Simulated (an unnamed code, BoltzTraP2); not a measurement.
# MnO2: deformation potentials from strained cells

Aim: how do the band edges of MnO2 move and split under small strains? The cell was relaxed beforehand at this level; its volume lies 5.7 % under that of the starting entry.

Calculated with the unnamed code; DFT LDA+U, scalar-relativistic, plane waves, PAW.

This is a report of a sequence of runs, with most program output left out.

**1. The structure**

Symmetry: P-3m1, No. 164, trigonal system. The conventional cell has a = 2.850 Å, b = 2.850 Å, c = 4.365 Å, α = 90.00°, β = 90.00°, γ = 120.00°. Nearest to Mn lie 6 O at 1.89 Å. O has 3 Mn at 1.89 Å nearest. Farther neighbours and most contacts between anions are not listed.

**2. Tighter thresholds**

The runs that follow take small differences, which need a base closer to rest than an ordinary relaxation gives.

input.yaml

```yaml
crystal:
  lattice:
    - [2.8497066116, 0.0, 0.0]
    - [-1.4248533058, 2.467918319, 0.0]
    - [0.0, 0.0, 4.3653641271]
  atoms:
    - { symbol: Mn, position: [0.0, 0.0, 0.5], spin: 2.98 }
    - { symbol: O, position: [0.6666666667, 0.3333333333, 0.2858591927] }
    - { symbol: O, position: [0.3333333333, 0.6666666667, 0.7141408073] }
kpoints:
  mp_grid: { grid: [12, 12, 6] }
hamiltonian:
  xc: lda
  hubbard: { sites: [{ species: Mn, l: d, u_eff: 3.9 }] }
scf:
  occupations: { method: gaussian, width: 0.02 }
output:
  forces: true
  stress: true
  eigenvalues: true
  populations: true
magnetization:
  spin_polarized: true
relax:
  adjacent_minimum: "off"
  f_tol: 0.001
  max_steps: 60
  cell: { stress_tol: 0.01 }
```

Run with:

```console
$ dft run input.yaml --threads 2 --pin off --max-ram 5120MiB --backend cpu --events-out ev --progress --plain --runs-dir out
```

The job ended after 26 s (2 threads of Arm Neoverse V2, shared host; peak memory 0.42 GiB).

The steps of the relaxation:

| step | energy less that of the first step (eV) | largest force component (eV/Å) | pressure (GPa) | volume (Å³) |
| --- | --- | --- | --- | --- |
| 1 | 0.0000 | 0.0001 | -0.01 | 30.70 |
| 2 | -0.0002 | 0.0003 | 0.01 | 30.68 |
| 3 | -0.0002 | 0.0001 | 0.00 | 30.68 |
| 4* | -0.0001 | 0.0001 | -0.01 | 30.68 |
| 5 | -0.0002 | 0.0001 | 0.00 | 30.67 |
| 6* | -0.0001 | 0.0001 | 0.00 | 30.67 |

Relaxation steps marked * repeat the geometry before them on a plane-wave basis chosen anew for their cell, so energy and pressure can jump there.

Forces are held to the 12 operations that the run works with; a distortion that breaks them can't arise in this run.

| conventional cell, symmetrised | before | after | change |
| --- | --- | --- | --- |
| a (Å) | 2.850 | 2.850 | +0.0 % |
| b (Å) | 2.850 | 2.850 | +0.0 % |
| c (Å) | 4.365 | 4.360 | -0.1 % |
| volume (Å³/atom) | 10.23 | 10.22 | -0.1 % |

Final coordinates:

```xyz
3
Lattice="2.8499 0.0000 0.0000 -1.4249 2.4681 0.0000 0.0000 0.0000 4.3602" Properties=species:S:1:pos:R:3 pbc="T T T"
Mn    0.0000    0.0000    2.1801
O     1.4249    0.8227    1.2454
O     0.0000    1.6454    3.1148
```

Numbers from this step:

- free energy: -4948.8773 eV
- magnetization: 3.000 μB
- absolute magnetization: 3.369 μB
- site moments: 2.713, -0.07449, -0.07449 μB
- pressure: -0.003823 GPa
- energy per atom: -1649.6258 eV
- volume per atom: 10.22 Å³
- gap by spin: 1.737, 2.648 eV
- VBM k: 0.08333, 0.08333, -0.5
- CBM k: 0, 0.3333, 0.3333
- gap on the ground-state mesh: 1.737 eV
- direct gap on the ground-state mesh: 1.930 eV

**3. Curvature at the band edges**

The curvature is taken from levels at small steps around each extremum, in 13 directions and at two step lengths.

input.yaml

```yaml
crystal:
  lattice:
    - [2.8498756713, 0.0, 0.0]
    - [-1.4249378357, 2.468064729, 0.0]
    - [0.0, 0.0, 4.3601789482]
  atoms:
    - { symbol: Mn, position: [0.0, 0.0, 0.5], spin: 2.98 }
    - { symbol: O, position: [0.6666666667, 0.3333333333, 0.2856320059] }
    - { symbol: O, position: [0.3333333333, 0.6666666667, 0.7143679941] }
kpoints:
  mp_grid: { grid: [12, 12, 6] }
hamiltonian:
  xc: lda
  hubbard: { sites: [{ species: Mn, l: d, u_eff: 3.9 }] }
scf:
  occupations: { method: gaussian, width: 0.01 }
  n_extra_bands: 9
output:
  eigenvalues: true
  populations: true
  eigenstates:
    kpoints:
      - [0.0, 0.296150691, 0.310992184]
      - [0.003628574, 0.294336404, 0.310992184]
      - [0.0, 0.299293129, 0.310992184]
      - [0.0, 0.296150691, 0.316543736]
      - [0.00256579, 0.297089835, 0.310992184]
      - [0.00256579, 0.292645757, 0.310992184]
      - [0.00256579, 0.294867796, 0.314917724]
      - [0.00256579, 0.294867796, 0.307066644]
      [... 257 more points cut here ...]
magnetization:
  spin_polarized: true
checkpoint:
  read: start.run
  write: ck
  compress: false
  write_wavefunctions: false
  write_every: 100000
```

Run time: 9.1 s. Hardware: 2 threads; peak memory 0.45 GiB.

Numbers from this step:

* gap: 1.664 eV
* least direct gap at the extrema: 1.855 eV

Principal masses from central differences at 0.008 and 0.03 1/Å; none where several bands meet, where no mass tensor could be fitted or where the gap at the point is too small for a parabola. Band extrema:

| band | point | k1 | k2 | k3 | valleys in the zone | degeneracy | E - E_VBM (eV) | direct gap there (eV) | m1 (m_e) | m2 (m_e) | m3 (m_e) | DOS mass of one valley (m_e) | conductivity mass (m_e) | non-parabolicity (1/eV) |
| --- | --- | --- | --- | --- | --- | --- | --- | --- | --- | --- | --- | --- | --- | --- |
| conduction | (0,0.3,0.31) | 0 | 0.2962 | 0.311 | 6 | 1 | 1.664 | 1.855 | 0.487 | 1.07 | 1.1 | 0.828 | 0.768 | - |
| conduction | Γ-K 0.89 | 0.2966 | 0.2966 | 0 | 6 | 1 | 2.094 | 2.837 | 0.742 | 4.77 | 9.36 | 3.21 | 1.8 | - |
| conduction | A | 0 | 0 | -0.5 | 1 | 2 | 2.388 | 2.576 | - | - | - | - | - | - |
| valence | (0.04,0.11,0.48) | 0.0392 | 0.1071 | 0.4779 | 12 | 1 | 0 | 2.564 | - | - | - | - | - | - |
| valence | (0,0.2,0.18) | 0 | 0.1989 | 0.1805 | 6 | 1 | -0.0039 | 2.162 | 1.85 | 2.79 | 5.22 | 3 | 2.75 | - |

The refined gap is 1.664 eV, 73 meV under the value on the ground-state mesh, which misses an extremum.

**4. Strained cell: uniform, +0.5 %**

Uniform scaling of the cell gives the volume potentials and the stiffness against it.

The cell differs from the one that the last finished run ended in (a 2.850 → 2.864 Å, b 2.850 → 2.864 Å, c 4.360 → 4.382 Å).

input.yaml

```yaml
crystal:
  lattice:
    - [2.8641250497, 0.0, 0.0]
    - [-1.4320625248, 2.4804050526, 0.0]
    - [0.0, 0.0, 4.381979843]
  atoms:
    - { symbol: Mn, position: [0.0, 0.0, 0.5], spin: 2.98 }
    - { symbol: O, position: [0.6666666667, 0.3333333333, 0.2856320059] }
    - { symbol: O, position: [0.3333333333, 0.6666666667, 0.7143679941] }
kpoints:
  mp_grid: { grid: [9, 9, 6] }
hamiltonian:
  xc: lda
  hubbard: { sites: [{ species: Mn, l: d, u_eff: 3.9 }] }
scf:
  occupations: { method: gaussian, width: 0.01 }
  n_extra_bands: 6
output:
  forces: true
  stress: true
  eigenvalues: true
  populations: true
  eigenstates:
    kpoints:
      - [-0.296150691, 0.296150691, -0.310992184]
      - [0.0, -0.296150691, -0.310992184]
      - [-0.296150691, 0.0, 0.310992184]
      - [0.406884323, 0.296557838, 0.0]
      - [-0.296557838, -0.296557838, 0.0]
      - [-0.296557838, -0.406884323, 0.0]
      - [-0.146259684, 0.107089684, -0.477861585]
      - [-0.03917, -0.107089684, -0.477861585]
      - [-0.146259684, 0.03917, 0.477861585]
      - [-0.03917, 0.146259684, 0.477861585]
      - [-0.107089684, -0.03917, 0.477861585]
      - [0.107089684, -0.146259684, 0.477861585]
  write_potential: true
  volumetric_format: npy
magnetization:
  spin_polarized: true
relax:
  adjacent_minimum: "off"
  f_tol: 0.002
  max_steps: 30
```

The job ended after 13 s (2 threads; peak memory 0.37 GiB; 24 s of CPU time).

The steps of the relaxation:

| step | energy less that of the first step (eV) | largest force component (eV/Å) |
| --- | --- | --- |
| 1 | 0.0000 | 0.2000 |
| 2 | -0.0017 | 0.0883 |
| 3 | -0.0021 | 0.0007 |
| 4 | -0.0021 | 0.0007 |

Forces are held to the 12 operations that the run works with; a distortion that breaks them can't arise in this run.

The atoms that moved most (Å):

| atom | dx | dy | dz | length |
| --- | --- | --- | --- | --- |
| O3 | 0.000 | 0.000 | -0.011 | 0.011 |
| O2 | 0.000 | 0.000 | 0.011 | 0.011 |

The relaxed structure:

```
Mn O
1.0
     2.86413    0.00000    0.00000
    -1.43206    2.48041    0.00000
     0.00000    0.00000    4.38198
Mn O
1 2
Cartesian
  0.0000 0.0000 2.1910
  1.4321 0.8268 1.2622
  0.0000 1.6536 3.1198
```

From the run's Fermi level; bands 1 to 27 are filled; both spin channels merged, filled and empty levels each in order. Levels at the listed points:

| k1 | k2 | k3 | band 25 (eV) | band 26 (eV) | band 27 (eV) | band 28 (eV) | band 29 (eV) | band 30 (eV) |
| --- | --- | --- | --- | --- | --- | --- | --- | --- |
| -0.2962 | 0.2962 | -0.311 | -1.799 | -1.408 | -1.024 | 0.7855 | 1.915 | 2.026 |
| 0 | -0.2962 | -0.311 | -1.799 | -1.408 | -1.024 | 0.7855 | 1.915 | 2.026 |
| -0.2962 | 0 | 0.311 | -1.799 | -1.408 | -1.024 | 0.7855 | 1.915 | 2.026 |
| 0.4069 | 0.2966 | 0 | -2.684 | -2.2 | -1.6 | 1.227 | 1.341 | 1.936 |
| -0.2966 | -0.2966 | 0 | -2.684 | -2.2 | -1.6 | 1.227 | 1.341 | 1.936 |
| -0.2966 | -0.4069 | 0 | -2.684 | -2.2 | -1.6 | 1.227 | 1.341 | 1.936 |
| -0.1463 | 0.1071 | -0.4779 | -2.113 | -1.623 | -0.8583 | 1.748 | 1.81 | 1.886 |
| -0.0392 | -0.1071 | -0.4779 | -2.113 | -1.623 | -0.8583 | 1.748 | 1.81 | 1.886 |
| -0.1463 | 0.0392 | 0.4779 | -2.113 | -1.623 | -0.8583 | 1.748 | 1.81 | 1.886 |
| -0.0392 | 0.1463 | 0.4779 | -2.113 | -1.623 | -0.8583 | 1.748 | 1.81 | 1.886 |
| -0.1071 | -0.0392 | 0.4779 | -2.113 | -1.623 | -0.8583 | 1.748 | 1.81 | 1.886 |
| 0.1071 | -0.1463 | 0.4779 | -2.113 | -1.623 | -0.8583 | 1.748 | 1.81 | 1.886 |

The pressure is -1.53 GPa.

**5. Strained cell: uniform, -0.5 %**

The same strain reversed: the difference of the two runs gives the linear term.

The cell differs from the one that the last finished run ended in (a 2.864 → 2.836 Å, b 2.864 → 2.836 Å, c 4.382 → 4.338 Å).

input.yaml: that of step 4 with these lines changed.

```diff
@@ -2,5 +2,5 @@
   lattice:
-    - [2.8641250497, 0.0, 0.0]
-    - [-1.4320625248, 2.4804050526, 0.0]
-    - [0.0, 0.0, 4.381979843]
+    - [2.835626293, 0.0, 0.0]
+    - [-1.4178131465, 2.4557244053, 0.0]
+    - [0.0, 0.0, 4.3383780535]
   atoms:
```

Run time: 13 s. Hardware: 2 threads; peak memory 0.37 GiB.

The steps of the relaxation:

| step | energy less that of the first step (eV) | largest force component (eV/Å) |
| --- | --- | --- |
| 1 | 0.0000 | 0.2116 |
| 2 | -0.0018 | 0.0955 |
| 3 | -0.0022 | 0.0011 |
| 4 | -0.0022 | 0.0010 |

The run keeps the 12 symmetry operations that it works with, so distortions that break them were not tested.

The atoms that moved most (Å):

| atom | dx | dy | dz | length |
| --- | --- | --- | --- | --- |
| O2 | 0.000 | 0.000 | -0.010 | 0.010 |
| O3 | 0.000 | 0.000 | 0.010 | 0.010 |

The relaxed structure:

```cif
data_structure
_symmetry_space_group_name_H-M 'P 1'
_symmetry_Int_Tables_number 1
_cell_length_a 2.8356
_cell_length_b 2.8356
_cell_length_c 4.3384
_cell_angle_alpha 90.000
_cell_angle_beta 90.000
_cell_angle_gamma 120.000
_cell_volume 30.21
loop_
_atom_site_label
_atom_site_type_symbol
_atom_site_fract_x
_atom_site_fract_y
_atom_site_fract_z
_atom_site_occupancy
Mn1 Mn 0.00000 0.00000 0.50000 1
O2 O 0.66667 0.33333 0.28322 1
O3 O 0.33333 0.66667 0.71678 1
```

From the run's Fermi level; bands 1 to 27 are filled; both spin channels merged, filled and empty levels each in order. Levels at the listed points:

| k1 | k2 | k3 | band 25 (eV) | band 26 (eV) | band 27 (eV) | band 28 (eV) | band 29 (eV) | band 30 (eV) |
| --- | --- | --- | --- | --- | --- | --- | --- | --- |
| -0.2962 | 0.2962 | -0.311 | -1.862 | -1.481 | -1.088 | 0.8098 | 1.79 | 2.022 |
| 0 | -0.2962 | -0.311 | -1.862 | -1.481 | -1.088 | 0.8098 | 1.79 | 2.022 |
| -0.2962 | 0 | 0.311 | -1.862 | -1.481 | -1.088 | 0.8098 | 1.79 | 2.022 |
| 0.4069 | 0.2966 | 0 | -2.804 | -2.235 | -1.615 | 1.229 | 1.369 | 1.874 |
| -0.2966 | -0.2966 | 0 | -2.804 | -2.235 | -1.615 | 1.229 | 1.369 | 1.874 |
| -0.2966 | -0.4069 | 0 | -2.804 | -2.235 | -1.615 | 1.229 | 1.369 | 1.874 |
| -0.1463 | 0.1071 | -0.4779 | -2.177 | -1.671 | -0.8738 | 1.647 | 1.799 | 1.809 |
| -0.0392 | -0.1071 | -0.4779 | -2.177 | -1.671 | -0.8738 | 1.647 | 1.799 | 1.809 |
| -0.1463 | 0.0392 | 0.4779 | -2.177 | -1.671 | -0.8738 | 1.647 | 1.799 | 1.809 |
| -0.0392 | 0.1463 | 0.4779 | -2.177 | -1.671 | -0.8738 | 1.647 | 1.799 | 1.809 |
| -0.1071 | -0.0392 | 0.4779 | -2.177 | -1.671 | -0.8738 | 1.647 | 1.799 | 1.809 |
| 0.1071 | -0.1463 | 0.4779 | -2.177 | -1.671 | -0.8738 | 1.647 | 1.799 | 1.809 |

The pressure is 1.64 GPa.

From the first step to the last the energy fell by 0.002 eV, and the largest move was 0.010 Å (O2 and 1 other atom alike).

**6. Strained cell: along x, +0.5 %**

A stretch along x gives the potentials and stresses for that axis.

The cell differs from the one that the last finished run ended in (a 2.836 → 2.864 Å, b 2.836 → 2.853 Å, c 4.338 → 4.360 Å).

input.yaml: that of step 5 with these lines changed.

```diff
@@ -2,5 +2,5 @@
   lattice:
-    - [2.835626293, 0.0, 0.0]
-    - [-1.4178131465, 2.4557244053, 0.0]
-    - [0.0, 0.0, 4.3383780535]
+    - [2.8641250497, 0.0, 0.0]
+    - [-1.4320625248, 2.468064729, 0.0]
+    - [0.0, 0.0, 4.3601789482]
   atoms:
```

Wall time 27 s (2 threads); peak memory 0.46 GiB; 52 s of CPU time.

No atom moved by 0.005 Å in the relaxation.

From the run's Fermi level; bands 1 to 27 are filled; both spin channels merged, filled and empty levels each in order. Levels at the listed points:

| k1 | k2 | k3 | band 25 (eV) | band 26 (eV) | band 27 (eV) | band 28 (eV) | band 29 (eV) | band 30 (eV) |
| --- | --- | --- | --- | --- | --- | --- | --- | --- |
| -0.2962 | 0.2962 | -0.311 | -1.811 | -1.426 | -1.045 | 0.7801 | 1.879 | 2.026 |
| 0 | -0.2962 | -0.311 | -1.819 | -1.422 | -1.022 | 0.8025 | 1.893 | 2.013 |
| -0.2962 | 0 | 0.311 | -1.811 | -1.426 | -1.045 | 0.7801 | 1.879 | 2.026 |
| 0.4069 | 0.2966 | 0 | -2.711 | -2.215 | -1.602 | 1.239 | 1.322 | 1.917 |
| -0.2966 | -0.2966 | 0 | -2.717 | -2.208 | -1.604 | 1.214 | 1.355 | 1.917 |
| -0.2966 | -0.4069 | 0 | -2.717 | -2.208 | -1.604 | 1.214 | 1.355 | 1.917 |
| -0.1463 | 0.1071 | -0.4779 | -2.119 | -1.627 | -0.8632 | 1.715 | 1.802 | 1.867 |
| -0.0392 | -0.1071 | -0.4779 | -2.145 | -1.647 | -0.8554 | 1.731 | 1.816 | 1.854 |
| -0.1463 | 0.0392 | 0.4779 | -2.119 | -1.627 | -0.8632 | 1.715 | 1.802 | 1.867 |
| -0.0392 | 0.1463 | 0.4779 | -2.145 | -1.647 | -0.8554 | 1.731 | 1.816 | 1.854 |
| -0.1071 | -0.0392 | 0.4779 | -2.134 | -1.639 | -0.8594 | 1.716 | 1.808 | 1.867 |
| 0.1071 | -0.1463 | 0.4779 | -2.134 | -1.639 | -0.8594 | 1.716 | 1.808 | 1.867 |

**7. Strained cell: along x, -0.5 %**

The cell differs from the one that the last finished run ended in (a 2.864 → 2.836 Å, b 2.853 → 2.846 Å, γ 120.1 → 119.9°).

input.yaml: that of step 6 with these lines changed.

```diff
@@ -2,4 +2,4 @@
   lattice:
-    - [2.8641250497, 0.0, 0.0]
-    - [-1.4320625248, 2.468064729, 0.0]
+    - [2.835626293, 0.0, 0.0]
+    - [-1.4178131465, 2.468064729, 0.0]
     - [0.0, 0.0, 4.3601789482]
```

It took 27 s on 2 threads; peak memory 0.46 GiB; 52 s of CPU time.

Hardly anything moved in the relaxation; the energy changed by under 0.2 meV an atom.

From the run's Fermi level; bands 1 to 27 are filled; both spin channels merged, filled and empty levels each in order. Levels at the listed points:

| k1 | k2 | k3 | band 25 (eV) | band 26 (eV) | band 27 (eV) | band 28 (eV) | band 29 (eV) | band 30 (eV) |
| --- | --- | --- | --- | --- | --- | --- | --- | --- |
| -0.2962 | 0.2962 | -0.311 | -1.836 | -1.454 | -1.06 | 0.8237 | 1.837 | 2.031 |
| 0 | -0.2962 | -0.311 | -1.831 | -1.458 | -1.084 | 0.8016 | 1.821 | 2.044 |
| -0.2962 | 0 | 0.311 | -1.836 | -1.454 | -1.06 | 0.8237 | 1.837 | 2.031 |
| 0.4069 | 0.2966 | 0 | -2.767 | -2.212 | -1.606 | 1.226 | 1.397 | 1.901 |
| -0.2966 | -0.2966 | 0 | -2.76 | -2.219 | -1.603 | 1.249 | 1.366 | 1.902 |
| -0.2966 | -0.4069 | 0 | -2.76 | -2.219 | -1.603 | 1.249 | 1.366 | 1.902 |
| -0.1463 | 0.1071 | -0.4779 | -2.162 | -1.658 | -0.8602 | 1.689 | 1.826 | 1.827 |
| -0.0392 | -0.1071 | -0.4779 | -2.135 | -1.637 | -0.8678 | 1.673 | 1.812 | 1.841 |
| -0.1463 | 0.0392 | 0.4779 | -2.162 | -1.658 | -0.8602 | 1.689 | 1.826 | 1.827 |
| -0.0392 | 0.1463 | 0.4779 | -2.135 | -1.637 | -0.8678 | 1.673 | 1.812 | 1.841 |
| -0.1071 | -0.0392 | 0.4779 | -2.147 | -1.645 | -0.8639 | 1.688 | 1.82 | 1.828 |
| 0.1071 | -0.1463 | 0.4779 | -2.147 | -1.645 | -0.8639 | 1.688 | 1.82 | 1.828 |

**8. Strained cell: along z, +0.5 %**

A stretch along z gives the potentials and stresses for that axis.

The cell differs from the one that the last finished run ended in (a 2.836 → 2.850 Å, c 4.360 → 4.382 Å; other edges change by under 0.2 %).

input.yaml: that of step 7 with these lines changed.

```diff
@@ -2,5 +2,5 @@
   lattice:
-    - [2.835626293, 0.0, 0.0]
-    - [-1.4178131465, 2.468064729, 0.0]
-    - [0.0, 0.0, 4.3601789482]
+    - [2.8498756713, 0.0, 0.0]
+    - [-1.4249378357, 2.468064729, 0.0]
+    - [0.0, 0.0, 4.381979843]
   atoms:
```

Wall time 13 s (2 threads); peak memory 0.37 GiB.

From the run's Fermi level; bands 1 to 27 are filled; both spin channels merged, filled and empty levels each in order. Levels at the listed points:

| k1 | k2 | k3 | band 25 (eV) | band 26 (eV) | band 27 (eV) | band 28 (eV) | band 29 (eV) | band 30 (eV) |
| --- | --- | --- | --- | --- | --- | --- | --- | --- |
| -0.2962 | 0.2962 | -0.311 | -1.825 | -1.445 | -1.063 | 0.8078 | 1.858 | 2.033 |
| 0 | -0.2962 | -0.311 | -1.825 | -1.445 | -1.063 | 0.8078 | 1.858 | 2.033 |
| -0.2962 | 0 | 0.311 | -1.825 | -1.445 | -1.063 | 0.8078 | 1.858 | 2.033 |
| 0.4069 | 0.2966 | 0 | -2.738 | -2.214 | -1.608 | 1.239 | 1.366 | 1.914 |
| -0.2966 | -0.2966 | 0 | -2.738 | -2.214 | -1.608 | 1.239 | 1.366 | 1.914 |
| -0.2966 | -0.4069 | 0 | -2.738 | -2.214 | -1.608 | 1.239 | 1.366 | 1.914 |
| -0.1463 | 0.1071 | -0.4779 | -2.136 | -1.638 | -0.8696 | 1.704 | 1.814 | 1.849 |
| -0.0392 | -0.1071 | -0.4779 | -2.136 | -1.638 | -0.8696 | 1.704 | 1.814 | 1.849 |
| -0.1463 | 0.0392 | 0.4779 | -2.136 | -1.638 | -0.8696 | 1.704 | 1.814 | 1.849 |
| -0.0392 | 0.1463 | 0.4779 | -2.136 | -1.638 | -0.8696 | 1.704 | 1.814 | 1.849 |
| -0.1071 | -0.0392 | 0.4779 | -2.136 | -1.638 | -0.8696 | 1.704 | 1.814 | 1.849 |
| 0.1071 | -0.1463 | 0.4779 | -2.136 | -1.638 | -0.8696 | 1.704 | 1.814 | 1.849 |

(Continued in part 2 of 2.)

[Launcher and loader lines and one remark on files are left out of these logs.]

[Logs are printed without paths, hosts, clocks, repeated set-up lines and the standing remarks that a program may print on its own settings, such as how far it seeks lower states.]

[Hosts, paths, dates, database ids (printed as entryN), source tags and the programs' standing remarks are cut or masked in the printed files.]
